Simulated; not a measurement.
# Angle-resolved view of bilayer T-MnO2, part 2 of 2

Aim: the bands that angle-resolved photoemission would see on bilayer T-MnO2, and the vacuum level.

DFT, r2SCAN+U, plane-wave PAW, default files, scalar-relativistic.

So far, gap on the k-mesh (eV): step 2 (the crystal that the slab is cut from) 2.31.

### 4. Layer-resolved bands, DOS and potential (continued)

Maxima picked by a test of local sharpness, so broad peaks and shoulders can be missing; peaks within 0.45 eV of a curve's cut are left out. Valence peaks, by row:

```csv
photon energy (eV),binding energy (eV),height (% of the maximum within 13 eV),main shell,its share (%)
21.2,4.165,99.86,O 2p,88.38
21.2,2.265,89.6,O 2p,93.43
21.2,0.8151,100,O 2p,96.64
60,18.02,62.11,O 2s,88.9
60,4.165,100,O 2p,66.99
60,2.265,80.19,O 2p,78.79
60,0.8651,83.05,O 2p,88.09
1487,18.02,768.5,O 2s,98.11
1487,4.065,100,Mn 3d,63.94
1487,2.265,64.15,Mn 3d,50.2
1487,1.265,48.99,Mn 3d,42.54
5415,18.02,1982,O 2s,98.92
5415,4.065,100,O 2s,38.52
5415,2.215,73.06,O 2s,44.47
9252,18.02,2221,O 2s,98.77
9252,4.065,100,O 2s,43.11
9252,2.215,75.77,O 2s,48.01
```

From the valence-band maximum. Table of planar mean, electrostatic potential by z:

```csv
z (Å),"planar mean, electrostatic potential (eV)"
0.0,8.60
0.5,8.60
1.0,8.60
1.5,8.60
2.0,8.60
2.5,8.60
3.0,8.60
3.5,8.60
4.0,8.60
4.5,8.60
5.0,8.60
5.5,8.59
6.0,8.51
6.5,8.00
7.0,3.64
7.5,-5.85
8.0,-11.8
8.5,-14.5
9.0,-11.6
9.5,-5.38
10.0,4.23
10.5,8.03
11.0,8.03
11.5,4.23
12.0,-5.38
12.5,-11.6
13.0,-14.5
13.5,-11.8
14.0,-5.85
14.5,3.65
15.0,8.00
15.5,8.51
16.0,8.59
16.5,8.60
17.0,8.60
17.5,8.60
18.0,8.60
18.5,8.60
19.0,8.60
19.5,8.60
20.0,8.60
20.5,8.60
21.0,8.60
```

The intensity has structure finer than the step of the table below, so its rows give means over 1 eV, whole bins alone (the curve runs from -21.6 to 1.41 eV). Peaks (eV: height): O K -4.2: 94.4, -2.2: 91.3, -0.7: 99.8; O K, E along x -4.2: 115, -2.2: 94.2; O K, E along y -4.2: 115, -2.2: 94.2; O K, E along z -3.8: 54.8, -2.3: 88.9, -0.6: 161; Mn L-alpha -18.0: 17.8, -4.2: 99.9.

Shapes are the site's partial DOS without matrix elements, which overweights lines from ligand s bands. Table of intensity by emission energy less the core level's binding energy, zero at the valence-band maximum; means over each step; values in % of the unpolarised maximum:

```csv
emission energy less the core level's binding energy (eV),O K,"O K, E along x","O K, E along y","O K, E along z",Mn L-alpha
-21,0.0478,0.0375,0.0375,0.0685,0.182
-20,0.275,0.0732,0.0732,0.678,0.486
-19,1.10,0.403,0.403,2.48,2.62
-18,1.28,0.460,0.460,2.91,12.3
-17,0.103,0.0717,0.0717,0.166,1.35
-16,0.0753,0.0697,0.0697,0.0866,0.356
-15,0.0810,0.0801,0.0801,0.0826,0.256
-14,0.0940,0.0957,0.0957,0.0907,0.249
-13,0.114,0.118,0.118,0.106,0.279
-12,0.142,0.149,0.149,0.129,0.341
-11,0.185,0.196,0.196,0.164,0.447
-10,0.255,0.272,0.272,0.220,0.635
-9,0.383,0.414,0.414,0.320,1.02
-8,0.715,0.787,0.787,0.571,2.19
-7,6.66,7.64,7.64,4.72,16.0
-6,21.2,22.7,22.7,18.2,46.6
-5,52.9,63.5,63.5,31.7,62.8
-4,82.2,97.8,97.8,51.0,91.6
-3,51.2,56.3,56.3,41.0,52.3
-2,77.3,79.3,79.3,73.2,43.4
-1,92.3,66.1,66.1,145,30.4
0,31.3,16.6,16.6,60.6,9.49
```

Broadened DOS, unweighted empty DOS against E, zero at the valence-band maximum; read off at these points:

```csv
E (eV),"broadened DOS, unweighted empty DOS (states/eV/cell)"
-0.94,0
-0.64,0
-0.34,0
-0.14,0
-0.04,0
0.16,0
0.46,0
0.76,0
1.06,0
1.26,4.2e-5
1.56,0.00269
1.86,0.0585
2.16,0.498
2.46,1.94
2.66,3.33
2.96,5.18
3.26,6.41
3.46,6.56
3.56,6.43
3.76,5.85
4.06,4.20
4.36,2.64
4.66,3.20
4.96,4.37
5.16,4.04
5.46,2.24
5.76,0.624
6.06,0.0719
6.36,0.00299
6.56,2.0e-4
6.86,0
7.16,0
```

Recipe: projected DOS times atomic cross section and asymmetry factor (linear light, 0° from the polarisation), occupied states only, Fermi edge at 300 K, a Lorentzian width of 0.05 eV growing by 0 eV per eV of binding energy, and a resolution of 0.6 eV. Each atom is damped by exp[−depth/(λ cos θ)], θ = 75° from the normal, λ from the universal curve. Curves are cut 10 eV under the photon energy, above any shell that the free atom's threshold puts out of reach, or at the lower edge of the window: 11.2 eV at 21.2 eV, 21.6 eV at 60 eV, 21.6 eV at 1486.7 eV, 21.6 eV at 5414.7 eV and 21.6 eV at 9251.7 eV. A star in tables and legends marks shells that hold the states left over by the projection (0.6 % of the filled ones), a stand-in for orbitals that the files don't project on. Matrix elements of the solid and inelastic losses aren't modelled, nor non-dipole terms, which matter above 3 keV.

How the area divides among the shells (%):

```csv
shell,21.2 eV,60 eV,1486.7 eV,5414.7 eV,9251.7 eV
O 2s,0.0,13.3,72.5,87.4,87.6
O 2p,91.1,63.2,6.5,1.7,0.9
Mn 4s,0.0,0.1,2.4,6.9,9.6
Mn 3d,8.8,23.4,18.4,3.8,1.8
```

Cross sections used, in Mb an electron:

```csv
shell,21.2 eV,60 eV,1486.7 eV,5414.7 eV,9251.7 eV
O 2s,-,0.41,9.4e-4,2.4e-5,4.8e-6
O 2p,2.7,0.89,6.3e-5,4.6e-7,5.3e-8
Mn 4s,0.060,0.045,3.0e-4,1.8e-5,4.9e-6
Mn 3d,1.2,1.3,2.8e-4,1.6e-6,1.6e-7
```

Regions along c: top from 12.4 to 18.0 Å, middle from 9.1 to 12.4 Å.

States with weight above 0.08 nearest the zero at K of the zone, within the window kept, -6.8 to 5.2 eV (levels that the program groups as degenerate share a row):

```csv
E (eV),"weight, total","weight, top","weight, middle",spin
-2.26,1.00,0.30,0.40,down
-2.23,1.00,0.30,0.40,up
-2.13,2.00,0.69,0.62,down
-2.09,1.00,0.27,0.45,down
-2.06,1.00,0.27,0.45,up
-2.03,2.00,0.70,0.59,down
-1.14,2.00,0.78,0.43,up
-1.03,2.00,0.79,0.42,up
2.74,2.00,0.82,0.35,up
2.91,2.00,0.80,0.39,up
```

States with weight above 0.08 nearest the zero at Γ of the zone, within the window kept, -6.8 to 5.2 eV (levels that the program groups as degenerate share a row):

```csv
E (eV),"weight, total","weight, top","weight, middle",spin
-1.42,1.00,0.28,0.43,up
-1.39,1.00,0.35,0.30,down
-0.80,2.00,0.57,0.85,down
-0.77,2.00,0.57,0.85,down
-0.77,1.00,0.43,0.13,up
-0.67,1.00,0.31,0.37,down
-0.65,2.00,0.57,0.85,up
-0.62,2.00,0.57,0.85,up
-0.53,1.00,0.43,0.14,up
-0.20,1.00,0.27,0.46,up
```

The largest force component on a free atom is 0.021 eV/Å, so the atoms are at rest for these settings too.

### 5. Core holes

System of this step: MnO2. The cell holds 24 atoms: 16 O and 8 Mn. Cell: a = 5.730 Å, b = 5.730 Å, c = 21.500 Å, α = 90.0°, β = 90.0°, γ = 120.0°. It derives from MnO2. How the cell was made: sheets cut from a layered crystal; 2 sheets. Regions: L1, 4 atoms (4 O); L2, 4 atoms (4 Mn); L3, 4 atoms (4 O); mid, 4 atoms (4 O); rest, 8 atoms (4 Mn and 4 O). Vacuum lies along c.

Core levels are what XPS measures. Each chosen atom gets a core hole in a self-consistent pass of its own, in a cell repeated 2×2×1 to part the hole from its images.

Input file input.yaml:

```yaml
crystal:
  lattice:
    - [5.72983221, 0.0, 0.0]
    - [-2.864916105, 4.9621802533, 0.0]
    - [0.0, 0.0, 21.4998326192]
  atoms:
    - { symbol: O, position: [0.1666666667, 0.3333333333, 0.6494734652] }
    - { symbol: O, position: [0.1666666667, 0.8333333333, 0.6494734652] }
    - { symbol: O, position: [0.6666666667, 0.3333333333, 0.6494734652] }
    - { symbol: O, position: [0.6666666667, 0.8333333333, 0.6494734652] }
    - { symbol: Mn, position: [0.0, 0.0, 0.6053971747], spin: 4.0 }
    - { symbol: Mn, position: [0.0, 0.5, 0.6053971747], spin: 4.0 }
    - { symbol: Mn, position: [0.5, 0.0, 0.6053971747], spin: 4.0 }
    - { symbol: Mn, position: [0.5, 0.5, 0.6053971747], spin: 4.0 }
    - { symbol: O, position: [0.3333333333, 0.1666666667, 0.561371124] }
    - { symbol: O, position: [0.3333333333, 0.6666666667, 0.561371124] }
    - { symbol: O, position: [0.8333333333, 0.1666666667, 0.561371124] }
    - { symbol: O, position: [0.8333333333, 0.6666666667, 0.561371124] }
    - { symbol: O, position: [0.1666666667, 0.3333333333, 0.438628876] }
    - { symbol: O, position: [0.1666666667, 0.8333333333, 0.438628876] }
    - { symbol: O, position: [0.6666666667, 0.3333333333, 0.438628876] }
    - { symbol: O, position: [0.6666666667, 0.8333333333, 0.438628876] }
    - { symbol: Mn, position: [0.0, 0.0, 0.3946028253], spin: 4.0 }
    - { symbol: Mn, position: [0.0, 0.5, 0.3946028253], spin: 4.0 }
    - { symbol: Mn, position: [0.5, 0.0, 0.3946028253], spin: 4.0 }
    - { symbol: Mn, position: [0.5, 0.5, 0.3946028253], spin: 4.0 }
    - { symbol: O, position: [0.3333333333, 0.1666666667, 0.3505265348] }
    - { symbol: O, position: [0.3333333333, 0.6666666667, 0.3505265348] }
    - { symbol: O, position: [0.8333333333, 0.1666666667, 0.3505265348] }
    - { symbol: O, position: [0.8333333333, 0.6666666667, 0.3505265348] }
magnetization:
  spin_polarized: true
kpoints:
  mp_grid: { grid: [6, 6, 1] }
scf:
  occupations: { method: fermi_dirac, width: 0.02 }
  n_extra_bands: 8
hamiltonian:
  xc: r2scan
  pseudopotentials: { kind: paw }
  hubbard: [{ species: Mn, l: d, u_eff: 1.9 }]
output:
  forces: true
  write_potential: true
  volumetric_format: []
  core_levels: { shells: { O: "1s", Mn: "2p" }, counted_from: conduction_bottom }
```

Launch:

```bash
dft run input.yaml --threads 4 --pin off --max-ram 8192MiB --backend cpu --events-out ev --progress --plain --runs-dir out
```

It took 0.12 s on 4 threads of Arm Neoverse V2, shared host; peak memory 0.083 GiB.

The run ended with an error.

The program's message: “Error: inconsistent input (scf.n_extra_bands): n_bands = 116 cannot host the net starting moment |Σ_I m_I| = 32.0000 μB: with N_el = 216 the majority spin channel must hold (N_el + |M|)/2 = 124.0000 e …”

### 6. What came out

```json
{
  "ionisation potential": "8.60 eV",
  "electron affinity (Kohn–Sham)": "6.28 eV"
}
```

What this shows: The valence top of bilayer T-MnO2 lies 8.60 eV below the vacuum and the lowest empty level 6.28 eV. At 21.2 eV the valence spectrum has its highest listed peaks within 10.8 eV at 0.8 eV (O 2p), 2.3 eV (O 2p) and 4.2 eV (O 2p). At 1486.7 eV the valence spectrum has its highest listed peaks within 13 eV at 1.3 eV (mixed, Mn 3d leading), 2.3 eV (Mn 3d) and 4.1 eV (Mn 3d), and the deeper O 2s line at 18.0 eV is higher still. The shell named is the one with most of the intensity, cross sections included, not always the one with most states there. In the main run, from 1486.7 eV towards hard X-rays the O 2s share grows by 15 points, as its cross section falls more slowly with photon energy than those of the shells it gains on. The state is magnetic, reached from one typed start. The structure comes from a computed Materials Project entry, not from a measurement. Where the k-mesh misses a band edge that the path finds, ionisation potential and affinity are moved to the path's edges (step: bands). The metal moments are parallel here, while many such compounds order antiferromagnetically, which changes gaps and band edges. The affinity uses the Kohn–Sham gap, which is too small, so the true affinity is lower and the true ionisation potential usually higher.

[Logs are printed without paths, hosts, clocks, repeated set-up lines and the standing remarks that a program may print on its own settings, such as how far it seeks lower states.]

[Hosts, paths, dates, database ids (printed as entryN), source tags and the programs' standing remarks are cut or masked in the printed files.]

[Maps of the electrostatic potential energy from the program leave out the sawtooth potential of an applied field or a dipole correction, so their vacuum need not be flat; work functions include it.]
